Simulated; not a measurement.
**Charge state +1 of N_F in LiF (Fm-3m)**

How does the lattice of LiF (Fm-3m) respond to N_F at charge +1, and which states lie at the filling edge? The model is a cell of 54 host atoms with 1 F taken out and 1 N put in.

Main program and level: unnamed code; plane-wave PAW DFT, PBEsol; relaxation and single points of a defect supercell at fixed charge in a uniform background.

**1. The starting structure**

The cell holds 54 atoms: 27 Li, 26 F and 1 N. Its edges and angles: a = 8.499 Å, b = 8.499 Å, c = 8.499 Å, α = 60.0°, β = 60.0°, γ = 60.0°. It derives from LiF (space group Fm-3m). Nearest the centre at fractional (0.500, 0.500, 0.500): N28 at 0.00 Å, Li29 at 2.00 Å, Li35 at 2.00 Å, Li51 at 2.00 Å, Li47 at 2.00 Å, Li45 at 2.00 Å, Li33 at 2.00 Å, F12 at 2.83 Å. The cell carries charge +1.

The host's dielectric constants go in as inputs: 2.09 for the electrons alone, 9.46 with the ions, from a response run on this crystal (DFPT, PBEsol) at that run's own cell.

The cell's shortest repeat is 8.5 Å.

Spin is on, and the cell's moment is fixed at 3 μB.

**2. Relaxation, PBEsol**

Random displacements of about 0.05 Å break the site symmetry at the start, so that the relaxation can reach a distorted minimum if there is one. Forces are taken at one point at (¼, ¼, ¼). The cell holds 1 electron fewer than the neutral one, with a uniform background that keeps it neutral on the whole. The moment is locked at 3 μB to get this spin state; other moments, where tried, are runs of their own.

qp1_M3.relax/input.yaml reads:

```yaml
crystal:
  lattice:
    - [0.0, 6.00988155, 6.00988155]
    - [6.00988155, 0.0, 6.00988155]
    - [6.00988155, 6.00988155, 0.0]
  atoms:
    - { symbol: Li, position: [0.0, 0.0, 0.0] }
    - { symbol: F, position: [0.16666667, 0.16666667, 0.16666667] }
    - { symbol: Li, position: [0.0, 0.0, 0.33333333] }
    - { symbol: F, position: [0.16666667, 0.16666667, 0.5] }
    - { symbol: Li, position: [0.0, 0.0, 0.66666667] }
    - { symbol: F, position: [0.16666667, 0.16666667, 0.83333333] }
    - { symbol: Li, position: [0.0, 0.33333333, 0.0] }
    - { symbol: F, position: [0.16666667, 0.5, 0.16666667] }
    - { symbol: Li, position: [0.0, 0.33333333, 0.33333333] }
    - { symbol: F, position: [0.16666667, 0.5, 0.5] }
    - { symbol: Li, position: [0.0, 0.33333333, 0.66666667] }
    - { symbol: F, position: [0.16666667, 0.5, 0.83333333] }
    - { symbol: Li, position: [0.0, 0.66666667, 0.0] }
    - { symbol: F, position: [0.16666667, 0.83333333, 0.16666667] }
    - { symbol: Li, position: [0.0, 0.66666667, 0.33333333] }
    - { symbol: F, position: [0.16666667, 0.83333333, 0.5] }
    - { symbol: Li, position: [0.0, 0.66666667, 0.66666667] }
    - { symbol: F, position: [0.16666667, 0.83333333, 0.83333333] }
    - { symbol: Li, position: [0.33333333, 0.0, 0.0] }
    - { symbol: F, position: [0.5, 0.16666667, 0.16666667] }
    - { symbol: Li, position: [0.33333333, 0.0, 0.33333333] }
    - { symbol: F, position: [0.5, 0.16666667, 0.5] }
    - { symbol: Li, position: [0.33333333, 0.0, 0.66666667] }
    - { symbol: F, position: [0.5, 0.16666667, 0.83333333] }
    - { symbol: Li, position: [0.33333333, 0.33333333, 0.0] }
    - { symbol: F, position: [0.5, 0.5, 0.16666667] }
    - { symbol: Li, position: [0.33333333, 0.33333333, 0.33333333] }
    - { symbol: "N", position: [0.5, 0.5, 0.5] }
    - { symbol: Li, position: [0.33333333, 0.33333333, 0.66666667] }
    - { symbol: F, position: [0.5, 0.5, 0.83333333] }
    - { symbol: Li, position: [0.33333333, 0.66666667, 0.0] }
    - { symbol: F, position: [0.5, 0.83333333, 0.16666667] }
    - { symbol: Li, position: [0.33333333, 0.66666667, 0.33333333] }
    - { symbol: F, position: [0.5, 0.83333333, 0.5] }
    - { symbol: Li, position: [0.33333333, 0.66666667, 0.66666667] }
    - { symbol: F, position: [0.5, 0.83333333, 0.83333333] }
    - { symbol: Li, position: [0.66666667, 0.0, 0.0] }
    - { symbol: F, position: [0.83333333, 0.16666667, 0.16666667] }
    - { symbol: Li, position: [0.66666667, 0.0, 0.33333333] }
    - { symbol: F, position: [0.83333333, 0.16666667, 0.5] }
    - { symbol: Li, position: [0.66666667, 0.0, 0.66666667] }
    - { symbol: F, position: [0.83333333, 0.16666667, 0.83333333] }
    - { symbol: Li, position: [0.66666667, 0.33333333, 0.0] }
    - { symbol: F, position: [0.83333333, 0.5, 0.16666667] }
    - { symbol: Li, position: [0.66666667, 0.33333333, 0.33333333] }
    - { symbol: F, position: [0.83333333, 0.5, 0.5] }
    - { symbol: Li, position: [0.66666667, 0.33333333, 0.66666667] }
    - { symbol: F, position: [0.83333333, 0.5, 0.83333333] }
    - { symbol: Li, position: [0.66666667, 0.66666667, 0.0] }
    - { symbol: F, position: [0.83333333, 0.83333333, 0.16666667] }
    - { symbol: Li, position: [0.66666667, 0.66666667, 0.33333333] }
    - { symbol: F, position: [0.83333333, 0.83333333, 0.5] }
    - { symbol: Li, position: [0.66666667, 0.66666667, 0.66666667] }
    - { symbol: F, position: [0.83333333, 0.83333333, 0.83333333] }
  host:
    repeats: [3, 3, 3]
    atoms:
      - { symbol: Li, position: [0.0, 0.0, 0.0] }
      - { symbol: F, position: [0.5, 0.5, 0.5] }
total_charge: 1
basis:
  ecutwfc: 420
  xc_grid: 2
hamiltonian:
  xc: pbesol
  pseudopotentials: { kind: paw, paw: { folder: soft_1 }, xc_functional: pbe }
kpoints:
  mp_grid: { grid: [1, 1, 1], shift: [0.25, 0.25, 0.25] }
magnetization:
  spin_polarized: true
  initial_magnetization: 3
  spin_locking: { lock_magnetization: hard }
scf:
  occupations: { method: fixed }
  max_iter: 60
output:
  forces: true
  charged_corrections:
    epsilon: 2.09
    static_epsilon: 9.46
    defect_position: [0.5, 0.5, 0.5]
relax:
  f_tol: 0.02
  max_steps: 80
  random_displacement: { amplitude: 0.05, seed: 1666 }
checkpoint:
  write: "../qp1_M3.relax.run"
  compress: false
  write_wavefunctions: true
  write_every: 100000
```

Run with:

```console
> dft run input.yaml --threads 4 --pin off --max-ram 7536MiB --backend cpu --events-out ev --progress --plain --runs-dir out
```

Numbers of over 12 decimals in the logs are rounded to 6 here.

What it wrote:

```text
[... repeated set-up lines and file paths are left out, and long positions are rounded to six places ...]
Engine: dft, aarch64-unknown-linux-gnu
Pseudopotentials: kind: paw
Pseudopotential: Li, paw, valence charge 3, recommended cutoff 420 eV (normal), soft_1/Li.paw
Pseudopotential: F, paw, valence charge 7, recommended cutoff 420 eV (normal), soft_1/F.paw
Pseudopotential: N, paw, valence charge 5, recommended cutoff 420 eV (normal), soft_1/N.paw
Functional definition: PBEsol
  exchange = pbesol_x
  correlation = pbesol_c
Crystal: 54 atoms, lattice volume = 434.138 Å³
Basis set: ecut = 420 eV, 8441 PW (Γ), exchange–correlation on 120×120×120 points (8 copies of the dense FFT grid, shifted against one another)
Bands: 189, of which v1, the nominal top of the filled ones, is band 134 counted from 1 (133 counted from 0)
Symmetry: 1 space group operations
k-points: 1
Non-local potential: Li, projectors of the file, l = 0: 3, l = 1: 2, l = 2: 1
Non-local potential: F, projectors of the file, l = 0: 2, l = 1: 2, l = 2: 1
Non-local potential: N, projectors of the file, l = 0: 2, l = 1: 2, l = 2: 1
PAW form: soft (Blöchl's): semilocal exchange-correlation on the pseudo side does not see the compensation charge
PAW frozen core: F, regenerated for the run's functional, and the local potential with it (the file was generated under x = pbe(κ = 0.804, μ = 0.219515), c = pbe(β = 0.066725))
PAW frozen core: N, regenerated for the run's functional, and the local potential with it (the file was generated under x = pbe(κ = 0.804, μ = 0.219515), c = pbe(β = 0.066725))
PAW one-centre angular grid: Li, 110 points (default); XC on 64 Gauss nodes
PAW one-centre angular grid: F, 110 points (default); XC on 64 Gauss nodes
PAW one-centre angular grid: N, 110 points (default); XC on 64 Gauss nodes
Initial density: superposition of atomic densities (chi_scale 0.1, normalization cell, long waves kept (reshape's long-wave potential 0.31 eV rms))
Starting moments: Σ|m| = 3 μB on 54 of 54 sites
Initial wavefunctions: pseudopotential atomic-orbital guess
Functional: x = pbesol(κ = 0.804, μ = 0.123457), c = pbesol(β = 0.046)
SCF iter   1: F=—  HF=-26753.795430 eV  |F-HF|=—  |Δ(HF+E_count)|=         —  Δρ=6.17e-2 (↑4.28e-2 ↓6.17e-2)  dr2=6.77e1  dr2_m=1.06e0  M=3.000 μB ∫|m|=3.037 μB  β_m=0.30  ethr=3.10e-3  ⟨swp⟩=4.0  Hψ=1177  notcnv=0  defer=90
preconditioner: auto → Resta (q_TF=auto, 2.516 Å⁻¹)  ε∞=2.9  [insulator: Δε(μ)=0.045 eV  Ē_g=19.110 eV  n_scr=112 (ndim 8)  ℏωp=26.0 eV  f_vac=0.000  ε∞_Penn≈2.9]
spin=Collinear: Resta preconditioning applied to the charge; magnetization (m = ρ↑ − ρ↓) channel mixes plain (no charge-response kernel on spin).
SCF iter   2: F=—  HF=-26749.206519 eV  |F-HF|=—  |Δ(HF+E_count)|=    4.59e0  Δρ=5.14e-2 (↑2.34e-2 ↓5.14e-2)  dr2=1.14e1  dr2_m=3.04e0  M=3.000 μB ∫|m|=3.192 μB  β_m=0.28  ethr=3.10e-3  ⟨swp⟩=2.5  Hψ=594  notcnv=0  defer=101
SCF iter   3: F=—  HF=-26749.222570 eV  |F-HF|=—  |Δ(HF+E_count)|=   1.61e-2  Δρ=3.74e-2 (↑2.06e-2 ↓3.74e-2)  dr2=5.00e0  dr2_m=2.00e0  M=3.000 μB ∫|m|=3.156 μB  β_m=0.18  ethr=3.10e-3  ⟨swp⟩=2.0  Hψ=481  notcnv=0  defer=105
SCF iter   4: F=—  HF=-26749.908135 eV  |F-HF|=—  |Δ(HF+E_count)|=   6.86e-1  Δρ=2.11e-2 (↑1.72e-2 ↓2.11e-2)  dr2=1.99e0  dr2_m=7.00e-1  M=3.000 μB ∫|m|=3.102 μB  β_m=0.47  ethr=1.87e-3  ⟨swp⟩=2.0  Hψ=499  notcnv=0  defer=106
SCF iter   5: F=—  HF=-26751.349886 eV  |F-HF|=—  |Δ(HF+E_count)|=    1.44e0  Δρ=4.69e-2 (↑4.36e-3 ↓4.69e-2)  dr2=1.61e1  dr2_m=2.00e0  M=3.000 μB ∫|m|=3.249 μB  β_m=0.37  ethr=7.45e-4  ⟨swp⟩=2.5  Hψ=513  notcnv=0  defer=105  recentre
SCF iter   6: F=—  HF=-26750.943542 eV  |F-HF|=—  |Δ(HF+E_count)|=   4.06e-1  Δρ=9.72e-3 (↑2.41e-3 ↓9.72e-3)  dr2=3.73e-1  dr2_m=8.15e-2  M=3.000 μB ∫|m|=3.158 μB  β_m=0.32  ethr=7.45e-4  ⟨swp⟩=1.5  Hψ=397  notcnv=0  defer=106
SCF iter   7: F=—  HF=-26750.912419 eV  |F-HF|=—  |Δ(HF+E_count)|=   3.11e-2  Δρ=7.76e-3 (↑1.37e-3 ↓7.76e-3)  dr2=2.44e-1  dr2_m=5.94e-2  M=3.000 μB ∫|m|=3.146 μB  β_m=0.66  ethr=1.40e-4  ⟨swp⟩=2.0  Hψ=364  notcnv=0  defer=106
SCF iter   8: F=—  HF=-26750.895460 eV  |F-HF|=—  |Δ(HF+E_count)|=   1.70e-2  Δρ=4.56e-3 (↑6.40e-4 ↓4.56e-3)  dr2=1.39e-1  dr2_m=2.19e-2  M=3.000 μB ∫|m|=3.119 μB  β_m=0.83  ethr=9.13e-5  ⟨swp⟩=2.0  Hψ=446  notcnv=0  defer=106
SCF iter   9: F=—  HF=-26750.883040 eV  |F-HF|=—  |Δ(HF+E_count)|=   1.24e-2  Δρ=2.69e-3 (↑3.33e-4 ↓2.69e-3)  dr2=5.40e-2  dr2_m=7.02e-3  M=3.000 μB ∫|m|=3.108 μB  β_m=0.84  ethr=5.22e-5  ⟨swp⟩=2.0  Hψ=337  notcnv=0  defer=107
SCF iter  10: F=—  HF=-26750.876885 eV  |F-HF|=—  |Δ(HF+E_count)|=   6.16e-3  Δρ=1.86e-3 (↑1.24e-4 ↓1.86e-3)  dr2=2.71e-2  dr2_m=3.34e-3  M=3.000 μB ∫|m|=3.103 μB  β_m=0.81  ethr=2.02e-5  ⟨swp⟩=2.0  Hψ=427  notcnv=0  defer=107
SCF iter  11: F=—  HF=-26750.874626 eV  |F-HF|=—  |Δ(HF+E_count)|=   2.26e-3  Δρ=1.44e-3 (↑1.01e-4 ↓1.44e-3)  dr2=1.55e-2  dr2_m=1.99e-3  M=3.000 μB ∫|m|=3.101 μB  β_m=0.70  ethr=1.01e-5  ⟨swp⟩=2.0  Hψ=282  notcnv=0  defer=107
SCF iter  12: F=—  HF=-26750.873517 eV  |F-HF|=—  |Δ(HF+E_count)|=   1.11e-3  Δρ=1.16e-3 (↑3.55e-5 ↓1.16e-3)  dr2=1.03e-2  dr2_m=1.34e-3  M=3.000 μB ∫|m|=3.100 μB  β_m=0.85  ethr=5.79e-6  ⟨swp⟩=1.0  Hψ=280  notcnv=0  defer=100
SCF iter  13: F=—  HF=-26750.871417 eV  |F-HF|=—  |Δ(HF+E_count)|=   2.10e-3  Δρ=1.18e-4 (↑8.68e-5 ↓1.18e-4)  dr2=1.15e-4  dr2_m=6.09e-6  M=3.000 μB ∫|m|=3.097 μB  β_m=0.81  ethr=3.84e-6  ⟨swp⟩=2.0  Hψ=448  notcnv=0  defer=107
SCF iter  14: F=—  HF=-26750.871976 eV  |F-HF|=—  |Δ(HF+E_count)|=   5.59e-4  Δρ=4.59e-5 (↑3.29e-5 ↓4.59e-5)  dr2=1.71e-5  dr2_m=4.71e-7  M=3.000 μB ∫|m|=3.097 μB  β_m=0.72  ethr=4.32e-8  ⟨swp⟩=2.0  Hψ=536  notcnv=0  defer=106
SCF iter  15: F=-26750.871972 eV  HF=-26750.871973 eV  |F-HF|=1.27e-6  |Δ(HF+E_count)|=   2.98e-6  Δρ=1.61e-5 (↑1.37e-5 ↓1.61e-5)  dr2=2.30e-6  dr2_m=8.26e-8  M=3.000 μB ∫|m|=3.098 μB  ethr=3.75e-9  ⟨swp⟩=3.0  Hψ=814  notcnv=0
SCF 1 converged in 15 iterations: F = -26750.871972 eV  dr2 = 2.30e-6
  greatest PAW one-centre occupation: 1.000 electrons in one spin orbital (limit 2), on the Li atom at site 46 (counted from 0), in its partial waves of l = 0
relax step   1: F+E_penalty+E_count = -26750.87197151 eV  Δ(F+E_penalty+E_count) = +0.000e0 eV  max|allowed force component| = 1.901e0 eV/Å  Δτ_max = 0.0000 Å  (15 SCF iters, dr2 threshold 1.00e-5 eV, accepted)
[... the SCF cycles and remarks between the steps are left out from here to the last step ...]
relax step   2: F+E_penalty+E_count = -26751.90405971 eV  Δ(F+E_penalty+E_count) = -1.032e0 eV  max|allowed force component| = 1.174e0 eV/Å  Δτ_max = 0.0978 Å  (6 SCF iters, dr2 threshold 1.00e-4 eV, accepted)
relax step   3: F+E_penalty+E_count = -26752.44485341 eV  Δ(F+E_penalty+E_count) = -5.408e-1 eV  max|allowed force component| = 8.398e-1 eV/Å  Δτ_max = 0.1570 Å  (6 SCF iters, dr2 threshold 8.62e-5 eV, accepted)
relax step   4: F+E_penalty+E_count = -26752.57691273 eV  Δ(F+E_penalty+E_count) = -1.321e-1 eV  max|allowed force component| = 3.844e-2 eV/Å  Δτ_max = 0.1852 Å  (6 SCF iters, dr2 threshold 1.00e-4 eV, accepted)
relax step   5: F+E_penalty+E_count = -26752.57691646 eV  Δ(F+E_penalty+E_count) = -3.732e-6 eV  max|allowed force component| = 3.860e-2 eV/Å  Δτ_max = 0.0000 Å  (4 SCF iters, accepted)
SCF iter   1: F=—  HF=-26752.576155 eV  |F-HF|=—  |Δ(HF+E_count)|=         —  Δρ=6.83e-4 (↑6.83e-4 ↓6.34e-4)  dr2=1.95e-3  dr2_m=8.77e-4  M=3.000 μB ∫|m|=3.063 μB  β_m=0.30  ethr=1.48e-5  ⟨swp⟩=4.0  Hψ=670  notcnv=0  defer=106
SCF iter   2: F=—  HF=-26752.576820 eV  |F-HF|=—  |Δ(HF+E_count)|=   6.65e-4  Δρ=4.84e-4 (↑4.84e-4 ↓4.71e-4)  dr2=9.19e-4  dr2_m=5.08e-4  M=3.000 μB ∫|m|=3.063 μB  β_m=0.65  ethr=7.29e-7  ⟨swp⟩=1.5  Hψ=476  notcnv=0  defer=105
SCF iter   3: F=—  HF=-26752.577783 eV  |F-HF|=—  |Δ(HF+E_count)|=   9.64e-4  Δρ=1.23e-4 (↑6.97e-5 ↓1.23e-4)  dr2=6.22e-5  dr2_m=1.98e-5  M=3.000 μB ∫|m|=3.063 μB  β_m=0.69  ethr=3.44e-7  ⟨swp⟩=2.0  Hψ=497  notcnv=0  defer=98
SCF iter   4: F=—  HF=-26752.578356 eV  |F-HF|=—  |Δ(HF+E_count)|=   5.72e-4  Δρ=4.80e-5 (↑3.34e-5 ↓4.80e-5)  dr2=1.23e-5  dr2_m=2.05e-6  M=3.000 μB ∫|m|=3.063 μB  β_m=0.70  ethr=2.33e-8  ⟨swp⟩=2.0  Hψ=488  notcnv=0  defer=98
SCF iter   5: F=—  HF=-26752.578355 eV  |F-HF|=—  |Δ(HF+E_count)|=   8.14e-7  Δρ=8.92e-6 (↑7.49e-6 ↓8.92e-6)  dr2=4.78e-7  dr2_m=1.19e-7  M=3.000 μB ∫|m|=3.063 μB  β_m=0.75  ethr=4.62e-9  ⟨swp⟩=2.0  Hψ=470  notcnv=0  defer=98
SCF iter   6: F=-26752.578355 eV  HF=-26752.578355 eV  |F-HF|=3.14e-8  |Δ(HF+E_count)|=   1.56e-7  Δρ=2.94e-6 (↑2.90e-6 ↓2.94e-6)  dr2=8.18e-8  dr2_m=3.57e-9  M=3.000 μB ∫|m|=3.063 μB  ethr=3.75e-11  ⟨swp⟩=3.0  Hψ=885  notcnv=0
SCF 6 converged in 6 iterations: F = -26752.578355 eV  dr2 = 8.18e-8
relax step   6: F+E_penalty+E_count = -26752.57835521 eV  Δ(F+E_penalty+E_count) = -1.439e-3 eV  max|allowed force component| = 4.097e-3 eV/Å  Δτ_max = 0.0091 Å  (6 SCF iters, accepted)
NSCF: frozen V_eff on 1 k-points
the search or the solves at the SCF's close may have found levels that the self-consistency loop had missed (the run counts none). By its estimate they hold under 1e-12 electrons; where the run keeps them, the occupations were computed again with them
the band table was solved once a step of the walk had ended and its energy, with any forces and stress, was formed, with the checks that follow a solve (1819 applications of the Hamiltonian). They found nothing against the state; [...]
SCF converged after 6 iterations
Stability checked in part: among states of this total moment the steps that led to this state did not find it unstable. No probe was made; neither looks for a lower state of another moment (fixed_total_moment; see scf.lower_state_search)
Magnetization: 3.0000 μB (135.0000 up, 132.0000 down)
Absolute magnetization: 3.0605 μB (∫|ρ↑−ρ↓|, with the PAW one-centre terms)
Spin contamination: 0.0043 ħ² per cell (⟨S²⟩ above its minimum at these occupations)
Per-site moments (μB) at R_I (Å): [(2.9798512202006623e-5, 0.813786), (-4.28956675317265e-5, 0.824474), (3.933158932251732e-5, 0.824476), [... 51 left out ...]
Free energy (F): -26752.578355 eV
Harris-Foulkes:  -26752.578355 eV  (|F-HF|=3.14e-8)
Internal energy: -26752.578355 eV  (E = F + TS)
E sigma→0 (E₀):  -26752.578355 eV
Fermi energy:    1.052617 (↑ 1.052617, ↓ 1.019430) eV
--- Per-component energies (eV) ---
  E_band       = -3107.418078
  E_kinetic    = 5734.708972
  E_local      = -17186.507249  (includes V_loc(G=0)·N_el)
  E_nonlocal   = 1790.169688
  E_hartree    = 5934.876970
  E_xc         = -2289.586788
  E_vxc        = -2956.521138  (∫ρ·V_xc dr)
  E_paw        = -5887.876592  (= ΣΔE_a)
  E_vpaw       = -2359.052525  (= ΣTr[D̂ρ^β])
  E_aug_tail   = 0.026478  (compensation charges beyond the density's cutoff)
  E_ewald      = -14849.521442
  E_core_change = 1.131608  (= ΣΔE_core)
  E_smearing   = -0.000000  (= −TS)
  E_closure    = 0.000000  (closes the sum)
  E_deformation_potential = 15.827212  (in the stress; not in F)
  Σ components = -26752.578355   (vs F -26752.578355, Δ=0.00e0)
--- Forces (eV/Å), atoms counted from 1 ---
  atom   1  Li    -0.00110434    -0.00011100    -0.00062175
  atom   2  F      0.00085189     0.00089851     0.00154738
  [... 7 atoms left out ...]
  atom  10  F      0.00025356     0.00095172     0.00077754
  [... 13 atoms left out ...]
  atom  24  F      0.00078153     0.00171674    -0.00158210
  [... 3 atoms left out ...]
  atom  28  N     -0.00100040    -0.00093124     0.00031768
  atom  29  Li    -0.00177564    -0.00409626    -0.00113135
  [... 2 atoms left out ...]
  atom  32  F      0.00065028    -0.00137619     0.00129294
  atom  33  Li    -0.00056025    -0.00110820    -0.00386241
  [... 1 atom left out ...]
  atom  35  Li     0.00233453    -0.00162455     0.00003413
  [... 9 atoms left out ...]
  atom  45  Li    -0.00157287    -0.00035880     0.00002962
  [... 1 atom left out ...]
  atom  47  Li    -0.00272657     0.00147165     0.00301374
  [... 3 atoms left out ...]
  atom  51  Li     0.00048940     0.00248139     0.00027158
  [... 3 atoms left out ...]
  max |Σ_I F_I| component: 4.60e-5 eV/Å
--- Charged-cell corrections in eV (Makov–Payne, q = +1.000 e, ε = 9.460) ---
  F (periodic)     = -26752.578355  (uncorrected; the corrections below are reported, never added to it)
  E_corr1          = +0.290309  (monopole, q²α_M/2εL)
  F Makov-Payne    = -26752.288046  (F + E_corr1; no measured alignment; for a localised charge, not one spread in a band: unchecked)
  no potential alignment in this run, which stands beside a crystal: run the host's input off dft write-host-input, and read the two finished runs by dft place-levels (neither reads a slab, a wire or a sheet, whose cell leaves a vacuum)
--- Band table (eV) ---
  k-point 0 ↑: bands = ["-39.1683", "-39.1572", "-39.1554", "-39.1548", [... 181 left out ...] "18.2268", "18.3992", "18.3995", "18.4262"]
  k-point 0 ↓: bands = ["-39.1644", "-39.1536", "-39.1517", "-39.1512", [... 181 left out ...] "18.2544", "18.4689", "18.4694", "18.4698"]
--- Relaxed structure (6 steps of the walk, 6 accepted, 0 SCFs on fresh bases) ---
  F+E_penalty+E_count = -26752.57835521 eV   max|allowed force component| = 4.097e-3 eV/Å
  atoms:
    - { symbol: Li, position: [-0.000119, -0.000415, 0.000667] }
    - { symbol: F, position: [0.166200, 0.165844, 0.166963] }
    [... 7 atoms left out ...]
    - { symbol: F, position: [0.170706, 0.499548, 0.500630] }
    [... 13 atoms left out ...]
    - { symbol: F, position: [0.499891, 0.170268, 0.829949] }
    [... 3 atoms left out ...]
    - { symbol: N, position: [0.499892, 0.499568, 0.500696] }
    - { symbol: Li, position: [0.315994, 0.315607, 0.684354] }
    [... 2 atoms left out ...]
    - { symbol: F, position: [0.499892, 0.828885, 0.171308] }
    - { symbol: Li, position: [0.316037, 0.683236, 0.316666] }
    [... 1 atom left out ...]
    - { symbol: Li, position: [0.316366, 0.683462, 0.684566] }
    [... 9 atoms left out ...]
    - { symbol: Li, position: [0.683476, 0.315664, 0.316736] }
    [... 1 atom left out ...]
    - { symbol: Li, position: [0.683713, 0.316017, 0.684669] }
    [... 3 atoms left out ...]
    - { symbol: Li, position: [0.683816, 0.683534, 0.316977] }
    [... 3 atoms left out ...]
```

It took 48 s on 4 threads of Arm Neoverse V1, shared host; peak memory 1.2 GiB.

The steps of the relaxation:

| step | energy less that of the first step (eV) | largest force component (eV/Å) |
| --- | --- | --- |
| 1 | 0.0000 | 1.9010 |
| 2 | -1.0321 | 1.1743 |
| 3 | -1.5729 | 0.8398 |
| 4 | -1.7049 | 0.0384 |
| 5 | -1.7049 | 0.0386 |
| 6 | -1.7064 | 0.0041 |

The atoms that moved most (Å, from the sites as typed, ahead of the random displacement, the mean shift of all atoms taken out):

| atom | dx | dy | dz | length |
| --- | --- | --- | --- | --- |
| Li51 | 0.002 | 0.002 | 0.208 | 0.208 |
| Li29 | -0.002 | -0.001 | -0.208 | 0.208 |
| Li47 | 0.003 | 0.207 | 0.002 | 0.207 |
| Li33 | -0.002 | -0.207 | -0.001 | 0.207 |
| Li45 | -0.207 | -0.002 | -0.002 | 0.207 |
| Li35 | 0.207 | 0.002 | 0.002 | 0.207 |
| F30 | -0.025 | -0.025 | 0.000 | 0.035 |
| F22 | 0.025 | 0.000 | 0.025 | 0.035 |

The largest force component ends at 0.0041 eV/Å, within the tolerance of 0.02 eV/Å. The energy fell by 1.71 eV, counted from the randomly displaced start.

Neighbours of N28 at the end:

```
atom  distance (Å)
Li35         2.210
Li47         2.210
Li29         2.211
Li45         2.211
Li33         2.211
Li51         2.211
 F30         2.797
 F34         2.798
 F22         2.798
 F46         2.798
 F10         2.798
 F24         2.799
 F26         2.799
 F16         2.799
 F12         2.799
 F40         2.799
```

[end of part 1 of 2]

[Logs are printed without paths, hosts, clocks, repeated set-up lines and the standing remarks that a program may print on its own settings, such as how far it seeks lower states.]

[Hosts, paths, dates, database ids (printed as entryN), source tags and the programs' standing remarks are cut or masked in the printed files.]

[A defect's name tells the site on which it was built; relaxed atoms can leave that site.]

[For some hosts the program warned that the k-mesh of the response run may be too coarse for force constants and the static dielectric constant; such warnings are not shown here.]
